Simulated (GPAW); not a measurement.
## LiBr: convergence and level of theory in optics

Aim: to see which settings the spectrum of LiBr depends on, and what each costs.

Main program and level: GPAW 26.7.0; DFT, LDA, plane-wave PAW (GPAW data sets), scalar-relativistic, RPA, optical limit.

This is a report of a sequence of runs, with most program output left out.

### Step 1. The starting structure

The structure is cubic, space group Fm-3m (No. 225). The conventional cell has a = 5.501 Å, b = 5.501 Å, c = 5.501 Å, α = 90.00°, β = 90.00°, γ = 90.00°. Nearest to Br lie 6 Li at 2.75 Å. Nearest to Li lie 6 Br at 2.75 Å. Farther neighbours and most contacts between anions are not listed.

### Step 2. Ground state

The self-consistent density comes first; it also tells whether there is a gap, which decides the occupations and the need for a Drude term.

This step: DFT, LDA, plane-wave PAW (GPAW data sets), scalar-relativistic, ground state (GPAW 26.7.0).

Contents of gs.py:

```python
from ase import Atoms
from ase.dft.bandgap import bandgap
from gpaw import GPAW, PW, FermiDirac

atoms = Atoms(['Br', 'Li'],
              cell=[[0.000000000000, 2.750650000000, 2.750650000000],
                    [2.750650000000, 0.000000000000, 2.750650000000],
                    [2.750650000000, 2.750650000000, 0.000000000000]],
              scaled_positions=[[0.500000000000, 0.500000000000, 0.500000000000],
                                [0.000000000000, 0.000000000000, 0.000000000000]],
              pbc=[True, True, True])
atoms.calc = GPAW(mode=PW(450), xc='LDA', kpts={'size': (7, 7, 7), 'gamma': True},
                  occupations=FermiDirac(0.05), maxiter=150, txt='gs.txt')
print('energy (eV)', atoms.get_potential_energy())
print('Fermi level (eV)', atoms.calc.get_fermi_level())
print('valence electrons', atoms.calc.get_number_of_electrons())
print('gap (eV)', bandgap(atoms.calc, output=None)[0])
print('direct gap (eV)', bandgap(atoms.calc, direct=True, output=None)[0])
atoms.calc.write('gs.gpw')
```

On the command line:

```console
$ OMP_NUM_THREADS=1 python gs.py
```

It took 2.9 s on 1 thread of Arm Neoverse V1, shared host; peak memory 0.12 GiB.

Numbers from this step:

```
energy                 : -7.298 eV
Fermi energy           : 2.834 eV
gap on the k-mesh      : 4.648 eV
direct gap on the mesh : 4.648 eV
electrons              : 8
```

There is a gap, 4.65 eV on this mesh (points off the mesh can give less), so no carriers' term is needed.

### Step 3. Bands for the response

At the fixed density, many empty bands are solved on the mesh of the response, since the spectrum sums over them.

This step: DFT, LDA, plane-wave PAW (GPAW data sets), scalar-relativistic, bands at fixed density (GPAW 26.7.0).

Contents of nscf.py:

```python
from ase.dft.bandgap import bandgap
from gpaw import GPAW, FermiDirac

calc = GPAW('gs.gpw').fixed_density(kpts={'size': (16, 16, 16), 'gamma': True}, nbands=32, convergence={'bands': 26},
                                    occupations=FermiDirac(0.001), txt='nscf.txt')
print('gap (eV)', bandgap(calc, output=None)[0])
print('direct gap (eV)', bandgap(calc, direct=True, output=None)[0])
print('top band over the Fermi level (eV)', min(calc.get_eigenvalues(kpt=k)[25] for k in range(len(calc.get_ibz_k_points()))) - calc.get_fermi_level())
calc.write('full.gpw', mode='all')
```

On the command line:

```console
$ OMP_NUM_THREADS=1 python nscf.py
```

Wall time 55 s (1 thread); peak memory 0.22 GiB.

This step gave:

* gap on the k-mesh: 4.642 eV

### Step 4. Dielectric function, RPA

Local fields let the induced charge screen the field inside the cell, which as a rule lowers ε, most along directions where the density is uneven.

This step: DFT, LDA, plane-wave PAW (GPAW data sets), scalar-relativistic, RPA, optical limit (GPAW 26.7.0).

Contents of df.py:

```python
from gpaw.response.df import DielectricFunction

df = DielectricFunction('full.gpw', frequencies={'type': 'nonlinear', 'domega0': 0.03, 'omega2': 8},
                        ecut=50,
                        eta=0.1,
                        nbands=26,
                        txt='df.txt')
for direction in ['x']:
    df.get_dielectric_function(xc='RPA', direction=direction, filename=f'df_{direction}.csv')
```

On the command line:

```console
$ OMP_NUM_THREADS=1 python df.py
```

Wall time 7.8 s (1 thread); peak memory 0.19 GiB.

Read-outs, printed or worked out from the files:

- electronic dielectric constant ε∞, mean over x, y and z (by symmetry where fewer were run): 3.269
- main peak of Im epsilon, first axis: 7.486 eV

The Im ε, E ∥ x has structure finer than the step of the table below, so its rows give means over 1 eV, whole bins alone (the curve runs from 0 to 19.9 eV). Peaks (eV: height): 6.3: 4.53, 6.8: 4.98, 7.5: 6.84, 8.9: 4.12.

Values under the direct gap are tails of Lorentzian lines. Im ε, E ∥ x against photon energy; means over each step:

| photon energy (eV) | Im ε, E ∥ x |
| --- | --- |
| 1 | 0.00748 |
| 2 | 0.0172 |
| 3 | 0.0338 |
| 4 | 0.0819 |
| 5 | 0.690 |
| 6 | 3.42 |
| 7 | 4.50 |
| 8 | 3.72 |
| 9 | 3.83 |
| 10 | 3.40 |
| 11 | 3.14 |
| 12 | 2.24 |
| 13 | 1.03 |
| 14 | 0.718 |
| 15 | 0.592 |
| 16 | 0.543 |
| 17 | 0.512 |
| 18 | 0.470 |
| 19 | 0.518 |

### Step 5. Local-field cutoff, 100 eV

Local fields come from the short-wavelength part of the response; the cutoff sets how many plane waves describe it.

Changes to df.py since step 4:

```diff
@@ -3,3 +3,3 @@
 df = DielectricFunction('full.gpw', frequencies={'type': 'nonlinear', 'domega0': 0.03, 'omega2': 8},
-                        ecut=50,
+                        ecut=100,
                         eta=0.1,
```

On the command line:

```console
$ OMP_NUM_THREADS=1 python df.py
```

Wall time 11 s (1 thread); peak memory 0.45 GiB.

This step gave:

```
electronic dielectric constant ε∞, mean over x, y and z (by symmetry where fewer were run) : 3.245
main peak of Im epsilon, first axis                                                        : 7.500 eV
```

The Im ε has structure finer than the step of the table below, so its rows give means over 0.5 eV, whole bins alone (the curve runs from 0 to 19.9 eV). Peaks (eV: height): base run 6.28: 4.53, 6.76: 4.98, 7.50: 6.84, 8.89: 4.12; local-field cutoff, 100 eV 6.28: 4.29, 6.76: 4.84, 7.50: 6.98, 8.89: 4.21.

The runs together. The Im ε by photon energy; means over each step:

| photon energy (eV) | base run | local-field cutoff, 100 eV |
| --- | --- | --- |
| 0.5 | 0.00359 | 0.00349 |
| 1.0 | 0.00742 | 0.00720 |
| 1.5 | 0.0118 | 0.0114 |
| 2.0 | 0.0170 | 0.0164 |
| 2.5 | 0.0237 | 0.0229 |
| 3.0 | 0.0331 | 0.0319 |
| 3.5 | 0.0478 | 0.0457 |
| 4.0 | 0.0754 | 0.0714 |
| 4.5 | 0.187 | 0.174 |
| 5.0 | 0.691 | 0.627 |
| 5.5 | 1.62 | 1.44 |
| 6.0 | 3.87 | 3.54 |
| 6.5 | 3.89 | 3.70 |
| 7.0 | 4.11 | 4.05 |
| 7.5 | 5.46 | 5.57 |
| 8.0 | 3.17 | 3.37 |
| 8.5 | 3.66 | 3.76 |
| 9.0 | 3.92 | 3.99 |
| 9.5 | 3.71 | 3.71 |
| 10.0 | 3.24 | 3.25 |
| 10.5 | 3.35 | 3.36 |
| 11.0 | 3.21 | 3.23 |
| 11.5 | 2.61 | 2.66 |
| 12.0 | 2.40 | 2.45 |
| 12.5 | 1.48 | 1.50 |
| 13.0 | 0.991 | 0.986 |
| 13.5 | 0.792 | 0.781 |
| 14.0 | 0.719 | 0.714 |
| 14.5 | 0.654 | 0.652 |
| 15.0 | 0.569 | 0.567 |
| 15.5 | 0.619 | 0.618 |
| 16.0 | 0.525 | 0.524 |
| 16.5 | 0.511 | 0.510 |
| 17.0 | 0.530 | 0.532 |
| 17.5 | 0.452 | 0.452 |
| 18.0 | 0.478 | 0.478 |
| 18.5 | 0.477 | 0.477 |
| 19.0 | 0.522 | 0.524 |
| 19.5 | 0.596 | 0.600 |

ε∞ goes from 3.27 to 3.24 and the main peak hardly moves (7.486 to 7.500 eV), at about the same cost with the bands' step included (this step alone took 11 s, against 7.8 s).

### Step 6. Fewer bands

Against step 4, at the same geometry, the band count changes.

How many empty bands does the window need?

Contents of df.py:

```python
from gpaw.response.df import DielectricFunction

df = DielectricFunction('full.gpw', frequencies={'type': 'nonlinear', 'domega0': 0.03, 'omega2': 8},
                        ecut=50,
                        eta=0.1,
                        nbands=11,
                        txt='df.txt')
for direction in ['x']:
    df.get_dielectric_function(xc='RPA', direction=direction, filename=f'df_{direction}.csv')
```

On the command line:

```console
$ OMP_NUM_THREADS=1 python df.py
```

The job ended after 4.8 s (1 thread; peak memory 0.19 GiB).

This step gave:

| Property | Result |
| --- | --- |
| electronic dielectric constant ε∞, mean over x, y and z (by symmetry where fewer were run) | 3.251 |
| main peak of Im epsilon, first axis | 7.488 eV |

The runs together. Im ε against photon energy; read off at these points:

| photon energy (eV) | base run | fewer bands |
| --- | --- | --- |
| 0.00 | 0 | 0 |
| 0.50 | 0.00359 | 0.00357 |
| 1.00 | 0.00740 | 0.00736 |
| 1.50 | 0.0117 | 0.0116 |
| 2.00 | 0.0169 | 0.0168 |
| 2.50 | 0.0236 | 0.0235 |
| 3.00 | 0.0329 | 0.0327 |
| 3.50 | 0.0473 | 0.0471 |
| 4.00 | 0.0738 | 0.0734 |
| 4.50 | 0.160 | 0.160 |
| 5.00 | 0.688 | 0.690 |
| 5.50 | 1.31 | 1.31 |
| 6.00 | 4.01 | 4.01 |
| 6.28 | 4.52 | 4.51 |
| 6.50 | 3.21 | 3.20 |
| 6.76 | 4.96 | 4.92 |
| 7.00 | 3.70 | 3.65 |
| 7.50 | 6.80 | 6.65 |
| 8.00 | 3.22 | 3.13 |
| 8.50 | 3.61 | 3.33 |
| 8.89 | 4.12 | 3.82 |
| 9.00 | 3.81 | 3.52 |
| 9.50 | 3.56 | 3.29 |
| 10.00 | 3.16 | 3.10 |
| 10.50 | 3.43 | 3.30 |
| 11.00 | 3.24 | 3.35 |
| 11.50 | 2.54 | 2.89 |
| 12.00 | 2.48 | - |
| 12.50 | 1.51 | - |
| 13.00 | 0.985 | - |
| 13.50 | 0.759 | - |
| 14.00 | 0.688 | - |
| 14.50 | 0.626 | - |
| 15.00 | 0.570 | - |
| 15.50 | 0.626 | - |
| 16.00 | 0.496 | - |
| 16.50 | 0.494 | - |
| 17.00 | 0.524 | - |
| 17.50 | 0.411 | - |
| 18.00 | 0.467 | - |
| 18.50 | 0.461 | - |
| 19.00 | 0.536 | - |
| 19.50 | 0.602 | - |

ε∞ goes from 3.27 to 3.25 and the main peak stays at 7.49 eV, at about the same cost with the bands' step included (this step alone took 4.8 s, against 7.8 s).

### Step 7. Bootstrap kernel with scissors of 2 eV

A long-range kernel whose strength is iterated with ε.

This step: DFT, LDA, plane-wave PAW (GPAW data sets), scalar-relativistic, linear-response TDDFT with the bootstrap kernel, optical limit (GPAW 26.7.0).

Contents of df.py:

```python
from gpaw.response.df import DielectricFunction

df = DielectricFunction('full.gpw', frequencies={'type': 'nonlinear', 'domega0': 0.03, 'omega2': 8},
                        ecut=50,
                        eta=0.1,
                        nbands=26,
                        eshift=2,
                        txt='df.txt')
for direction in ['x']:
    df.get_dielectric_function(xc='Bootstrap', direction=direction, filename=f'df_{direction}.csv')
```

On the command line:

```console
$ OMP_NUM_THREADS=1 python df.py
```

The job ended after 7.8 s (1 thread; peak memory 0.19 GiB).

Numbers from this step:

* electronic dielectric constant ε∞, mean over x, y and z (by symmetry where fewer were run): 3.480
* main peak of Im epsilon, first axis: 7.638 eV

The Im ε has structure finer than the step of the table below, so its rows give means over 0.5 eV, whole bins alone (the curve runs from 0 to 19.9 eV). Peaks (eV: height): base run 6.28: 4.53, 6.76: 4.98, 7.50: 6.84, 8.89: 4.12; bootstrap kernel with scissors of 2 eV 7.61: 13.4, 8.64: 7.67, 9.28: 6.78.

The runs together. Table of Im ε by photon energy; means over each step:

| photon energy (eV) | base run | bootstrap kernel with scissors of 2 eV |
| --- | --- | --- |
| 0.5 | 0.00359 | 0.00306 |
| 1.0 | 0.00742 | 0.00626 |
| 1.5 | 0.0118 | 0.00974 |
| 2.0 | 0.0170 | 0.0137 |
| 2.5 | 0.0237 | 0.0184 |
| 3.0 | 0.0331 | 0.0242 |
| 3.5 | 0.0478 | 0.0317 |
| 4.0 | 0.0754 | 0.0419 |
| 4.5 | 0.187 | 0.0566 |
| 5.0 | 0.691 | 0.0797 |
| 5.5 | 1.62 | 0.121 |
| 6.0 | 3.87 | 0.211 |
| 6.5 | 3.89 | 0.667 |
| 7.0 | 4.11 | 3.13 |
| 7.5 | 5.46 | 9.35 |
| 8.0 | 3.17 | 9.23 |
| 8.5 | 3.66 | 6.55 |
| 9.0 | 3.92 | 5.82 |
| 9.5 | 3.71 | 4.62 |
| 10.0 | 3.24 | 3.12 |
| 10.5 | 3.35 | 3.92 |
| 11.0 | 3.21 | 3.43 |
| 11.5 | 2.61 | 3.02 |
| 12.0 | 2.40 | 2.47 |
| 12.5 | 1.48 | 2.56 |
| 13.0 | 0.991 | 2.12 |
| 13.5 | 0.792 | 1.68 |
| 14.0 | 0.719 | 1.40 |
| 14.5 | 0.654 | 0.887 |
| 15.0 | 0.569 | 0.668 |
| 15.5 | 0.619 | 0.573 |
| 16.0 | 0.525 | 0.554 |
| 16.5 | 0.511 | 0.516 |
| 17.0 | 0.530 | 0.472 |
| 17.5 | 0.452 | 0.521 |
| 18.0 | 0.478 | 0.449 |
| 18.5 | 0.477 | 0.451 |
| 19.0 | 0.522 | 0.471 |
| 19.5 | 0.596 | 0.409 |

ε∞ goes from 3.27 to 3.48 and the main peak goes from 7.49 to 7.64 eV, at about the same cost with the bands' step included (this step alone took 7.8 s, against 7.8 s). Kernel and scissors change together here, so their effects are mixed.

### Step 8. ALDA kernel

The adiabatic LDA kernel adds short-range exchange and correlation to the response; in crystals it binds no excitons.

This step: DFT, LDA, plane-wave PAW (GPAW data sets), scalar-relativistic, linear-response TDDFT with the ALDA kernel, optical limit (GPAW 26.7.0).

Contents of df.py:

```python
from gpaw.response.df import DielectricFunction

df = DielectricFunction('full.gpw', frequencies={'type': 'nonlinear', 'domega0': 0.03, 'omega2': 8},
                        ecut=50,
                        eta=0.1,
                        nbands=26,
                        txt='df.txt')
for direction in ['x']:
    df.get_dielectric_function(xc='ALDA', direction=direction, filename=f'df_{direction}.csv')
```

On the command line:

```console
$ OMP_NUM_THREADS=1 python df.py
```

The job ended after 8.4 s (1 thread; peak memory 0.39 GiB).

Read-outs, printed or worked out from the files:

* electronic dielectric constant ε∞, mean over x, y and z (by symmetry where fewer were run): 3.454
* main peak of Im epsilon, first axis: 7.450 eV

The Im ε has structure finer than the step of the table below, so its rows give means over 1 eV, whole bins alone (the curve runs from 0 to 19.9 eV). Peaks (eV: height): base run 6.3: 4.53, 6.8: 4.98, 7.5: 6.84, 8.9: 4.12; ALDA kernel 6.3: 5.15, 6.8: 5.53, 7.4: 7.31, 9.2: 4.49.

The runs together. The Im ε by photon energy; means over each step:

| photon energy (eV) | base run | ALDA kernel |
| --- | --- | --- |
| 1 | 0.00748 | 0.00842 |
| 2 | 0.0172 | 0.0194 |
| 3 | 0.0338 | 0.0384 |
| 4 | 0.0819 | 0.0945 |
| 5 | 0.690 | 0.828 |
| 6 | 3.42 | 4.06 |
| 7 | 4.50 | 5.11 |
| 8 | 3.72 | 3.79 |
| 9 | 3.83 | 4.25 |
| 10 | 3.40 | 3.80 |
| 11 | 3.14 | 3.18 |
| 12 | 2.24 | 1.96 |
| 13 | 1.03 | 0.957 |
| 14 | 0.718 | 0.721 |
| 15 | 0.592 | 0.607 |
| 16 | 0.543 | 0.562 |
| 17 | 0.512 | 0.540 |
| 18 | 0.470 | 0.512 |
| 19 | 0.518 | 0.572 |

ε∞ goes from 3.27 to 3.45 and the main peak goes from 7.49 to 7.45 eV, at about the same cost with the bands' step included (this step alone took 8.4 s, against 7.8 s).

### Step 9. Coarser mesh, 8×8×8

The spectrum is a sum over the zone, so the mesh is the first thing to converge.

This step: DFT, LDA, plane-wave PAW (GPAW data sets), scalar-relativistic, bands at fixed density (GPAW 26.7.0).

Changes to nscf.py since step 3:

```diff
@@ -3,3 +3,3 @@
 
-calc = GPAW('gs.gpw').fixed_density(kpts={'size': (16, 16, 16), 'gamma': True}, nbands=32, convergence={'bands': 26},
+calc = GPAW('gs.gpw').fixed_density(kpts={'size': (8, 8, 8), 'gamma': True}, nbands=32, convergence={'bands': 26},
                                     occupations=FermiDirac(0.001), txt='nscf.txt')
```

On the command line:

```console
$ OMP_NUM_THREADS=1 python nscf.py
```

Wall time 12 s (1 thread); peak memory 0.15 GiB.

Read-outs, printed or worked out from the files:

| Quantity | Value |
| --- | --- |
| gap on the k-mesh | 4.648 eV |

Against step 3 (now k-mesh 8×8×8), the gap on the k-mesh goes from 4.64 to 4.65 eV.

### Step 10. Dielectric function on the coarser mesh, 8×8×8

This step: DFT, LDA, plane-wave PAW (GPAW data sets), scalar-relativistic, RPA, optical limit (GPAW 26.7.0).

Changes to df.py since step 8:

```diff
@@ -8,2 +8,2 @@
 for direction in ['x']:
-    df.get_dielectric_function(xc='ALDA', direction=direction, filename=f'df_{direction}.csv')
+    df.get_dielectric_function(xc='RPA', direction=direction, filename=f'df_{direction}.csv')
```

On the command line:

```console
$ OMP_NUM_THREADS=1 python df.py
```

Elapsed: 2.9 s, on 1 thread; peak memory 0.18 GiB.

This step gave:

- electronic dielectric constant ε∞, mean over x, y and z (by symmetry where fewer were run): 3.271
- centre of weight of the strongest loss peak in the window: 15.45 eV

The sum runs over mesh points 0.25 Å⁻¹ apart with no interpolation, so peaks are partly noise of the mesh and static values carry its error.

The Im ε has structure finer than the step of the table below, so its rows give means over 0.5 eV, whole bins alone (the curve runs from 0 to 19.9 eV). Peaks (eV: height): base run 6.28: 4.53, 6.76: 4.98, 7.50: 6.84, 8.89: 4.12; dielectric function on the coarser mesh, 8×8×8 5.82: 3.99, 6.33: 5.56, 7.44: 6.93, 8.45: 3.97, 8.89: 4.45, 9.62: 4.90, 10.45: 4.35.

The runs together. The Im ε by photon energy; means over each step:

| photon energy (eV) | base run | dielectric function on the coarser mesh, 8×8×8 |
| --- | --- | --- |
| 0.5 | 0.00359 | 0.00361 |
| 1.0 | 0.00742 | 0.00745 |
| 1.5 | 0.0118 | 0.0118 |
| 2.0 | 0.0170 | 0.0171 |
| 2.5 | 0.0237 | 0.0239 |
| 3.0 | 0.0331 | 0.0335 |
| 3.5 | 0.0478 | 0.0486 |
| 4.0 | 0.0754 | 0.0791 |
| 4.5 | 0.187 | 0.263 |
| 5.0 | 0.691 | 0.674 |
| 5.5 | 1.62 | 1.92 |
| 6.0 | 3.87 | 2.89 |
| 6.5 | 3.89 | 4.84 |
| 7.0 | 4.11 | 3.71 |
| 7.5 | 5.46 | 5.32 |
| 8.0 | 3.17 | 3.49 |
| 8.5 | 3.66 | 3.58 |
| 9.0 | 3.92 | 3.98 |
| 9.5 | 3.71 | 4.08 |
| 10.0 | 3.24 | 2.43 |
| 10.5 | 3.35 | 3.65 |
| 11.0 | 3.21 | 3.17 |
| 11.5 | 2.61 | 3.05 |
| 12.0 | 2.40 | 2.04 |
| 12.5 | 1.48 | 1.58 |
| 13.0 | 0.991 | 0.947 |
| 13.5 | 0.792 | 0.690 |
| 14.0 | 0.719 | 0.819 |
| 14.5 | 0.654 | 0.658 |
| 15.0 | 0.569 | 0.622 |
| 15.5 | 0.619 | 0.538 |
| 16.0 | 0.525 | 0.517 |
| 16.5 | 0.511 | 0.548 |
| 17.0 | 0.530 | 0.531 |
| 17.5 | 0.452 | 0.418 |
| 18.0 | 0.478 | 0.479 |
| 18.5 | 0.477 | 0.499 |
| 19.0 | 0.522 | 0.583 |
| 19.5 | 0.596 | 0.516 |

ε∞ stays at 3.27, in 24 % of the base run's time with the bands' step included (this step alone took 2.9 s, against 7.8 s).

### Step 11. Cost and result

Times include the step that made the bands; memory is that of the last step alone.

Times are for 1 thread of Arm Neoverse V1, shared host. The runs compared:

| no. | run | electronic dielectric constant ε∞, mean over x, y and z (by symmetry where fewer were run) | time | memory (GiB) |
| --- | --- | --- | --- | --- |
| 1 | dielectric function, RPA | 3.269 | 63 s | 0.19 |
| 2 | local-field cutoff, 100 eV | 3.245 | 66 s | 0.45 |
| 3 | fewer bands | 3.251 | 60 s | 0.19 |
| 4 | bootstrap kernel with scissors of 2 eV | 3.480 | 63 s | 0.19 |
| 5 | ALDA kernel | 3.454 | 63 s | 0.39 |
| 6 | dielectric function on the coarser mesh, 8×8×8 (k not converged) | 3.271 | 15 s | 0.18 |

### Step 12. Summary of results

| Quantity | Value |
| --- | --- |
| electronic dielectric constant ε∞, mean over x, y and z (by symmetry where fewer were run) (RPA) | 3.27 |
| main peak of Im epsilon, first axis | 7.49 eV |

ε∞ moves most in “bootstrap kernel with scissors of 2 eV” (+6 %) and “ALDA kernel” (+6 %). It changes by under 1 % in “local-field cutoff, 100 eV”, “fewer bands” and “dielectric function on the coarser mesh, 8×8×8”. On the mesh the gap is 4.64 eV and the least direct gap 4.65 eV. Across the runs of step 11 the electronic dielectric constant ε∞, mean over x, y and z (by symmetry where fewer were run) runs from 3.24 (local-field cutoff, 100 eV) to 3.48 (bootstrap kernel with scissors of 2 eV), while the wall time spans a factor of 4.4. In the base spectrum excitons and phonon-assisted transitions are missing; LDA gaps are as a rule too small, which pulls the onset down and ε∞ up. Long-range and bootstrap kernels model the attraction of electron and hole only roughly. The sum runs over mesh points, so small or evenly spaced maxima can still be ripples of the mesh.

[Machine, clock and banner lines and Python warnings are left out of the logs.]

[Logs are printed without paths, hosts, clocks, repeated set-up lines and the standing remarks that a program may print on its own settings, such as how far it seeks lower states.]

[Hosts, paths, dates, database ids (printed as entryN), source tags and the programs' standing remarks are cut or masked in the printed files.]
